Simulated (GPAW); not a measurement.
Ta vacancy in TaC, C K edge of atom 12, with 1 Ta at 2.20 Å and 4 Ta at 2.22 Å (square pyramidal). Method: GPAW, PBE, excited-electron core hole (neutral cell), 15-atom cell with 6.3 Å between holes, 4×4×4 k points, dipole transitions, Gaussian full width 0.9 eV up to 4 eV, rising linearly to 3.5 eV at 25 eV, without spin-orbit coupling.

```xyz
15
Lattice="0.0000 4.4460 4.4460 4.4460 0.0000 4.4460 4.4460 4.4460 0.0000" Properties=species:S:1:pos:R:3 pbc="T T T"
Ta    6.6690    6.6690    8.8920
Ta    6.6690    4.4460    2.2230
Ta    4.4460    6.6690    2.2230
Ta    4.4460    2.2230    2.2230
Ta    2.2230    4.4460    2.2230
Ta    2.2230    2.2230    4.4460
Ta    4.4460    4.4460    4.4460
C     2.2230    2.2230    2.2230
C     4.4460    4.4460    2.2473
C     4.4460    2.2473    4.4460
C     2.2473    4.4460    4.4460
C     6.6447    4.4460    4.4460
C     4.4460    6.6447    4.4460
C     4.4460    4.4460    6.6447
C     6.6690    6.6690    6.6690
```

Energy from the lowest empty level; a common scale on which the isotropic spectrum has a mean of 1 over the first 20 eV.

```
E (eV)  curve 1  curve 2
  -2.0     0.00     0.00
  -1.5     0.00     0.00
  -1.0     0.00     0.00
  -0.5     0.05     0.08
   0.0     0.35     0.38
   0.5     0.85     0.67
   1.0     0.81     0.69
   1.5     0.90     1.24
   2.0     1.14     2.44
   2.5     1.11     2.90
   3.0     1.50     2.58
   3.5     1.64     1.51
   4.0     1.17     0.65
   4.5     0.71     0.31
   5.0     0.75     0.34
   5.5     0.89     0.59
   6.0     0.89     0.79
   6.5     0.79     0.86
   7.0     0.86     0.93
   7.5     1.22     1.08
   8.0     1.68     1.19
   8.5     1.90     1.08
   9.0     1.94     0.96
   9.5     2.04     1.02
  10.0     2.02     1.11
  10.5     1.77     1.11
  11.0     1.49     1.13
  11.5     1.38     1.28
  12.0     1.44     1.49
  12.5     1.48     1.55
  13.0     1.36     1.36
  13.5     1.11     1.07
  14.0     0.83     0.87
  14.5     0.62     0.77
  15.0     0.48     0.71
  15.5     0.41     0.65
  16.0     0.38     0.61
  16.5     0.37     0.59
  17.0     0.37     0.58
  17.5     0.35     0.56
  18.0     0.33     0.50
  18.5     0.31     0.44
  19.0     0.28     0.37
  19.5     0.26     0.33
  20.0     0.25     0.30
  20.5     0.25     0.29
  21.0     0.26     0.28
  21.5     0.27     0.28
  22.0     0.29     0.28
  22.5     0.30     0.28
  23.0     0.31     0.30
  23.5     0.33     0.33
  24.0     0.37     0.39
  24.5     0.42     0.46
  25.0     0.48     0.54
  25.5     0.53     0.62
  26.0     0.59     0.69
  26.5     0.64     0.75
  27.0     0.69     0.81
  27.5     0.76     0.86
```

The database entry behind the starting cell differs from later determinations by our own check (0.1 to 0.3 % short, probably kX units), so it need not match the best structure at ambient conditions.

Question: The curves are for the electric vector along different Cartesian axes of the cell as given, for this one atom. Which is which?

Curve 1: along y, main maxima 0.7 eV (0.90), 3.4 eV (1.67), 9.7 eV (2.06) and 12.4 eV (1.48). Curve 2: along x, main maxima 2.5 eV (2.90), 8.0 eV (1.19) and 12.4 eV (1.56). A K edge sees empty p states; the first features are C p mixed into the empty d states of the Ta neighbours, and the broad ones above probably into the cations' higher empty bands. Each direction probes the empty orbitals that point along it. The hole lies in one spin channel, while the script sums the empty states of both and takes the lower zero; where the two channels are split, this blurs and shifts the curve. The starting moments shrank to 0.00 μB or less, so this is hardly a magnetic state.

Run times and hardware (GPAW, PBE, spin-polarised, Ta7C8, 15 atoms, k-mesh 3×3×3, cutoff 400 eV), all on 4 MPI ranks of Intel Xeon 6975P-C (Granite Rapids), shared host:

| run | spectrum's k-mesh | empty bands | core hole | wall time |
| --- | --- | --- | --- | --- |
| SCF | – | – | – | 42 s |
| core-level spectrum | 4×4×4 | 119 | XCH | 1.9 min |

[Banner, clock and machine lines of the logs are left out without a mark of their own.]

[Logs are printed without paths, hosts, clocks, repeated set-up lines and the standing remarks that a program may print on its own settings, such as how far it seeks lower states.]

[Hosts, paths, dates, database ids (printed as entryN), source tags and the programs' standing remarks are cut or masked in the printed files.]

[Lists of maxima count a maximum above −3 eV only where it reaches 4 % of the highest in the window and stands out from its surroundings by 2 % of it (1.5 % where it reaches 55 %); shoulders and weaker maxima are passed over, and of the rest the first, up to two pre-edge ones and the few strongest are named.]
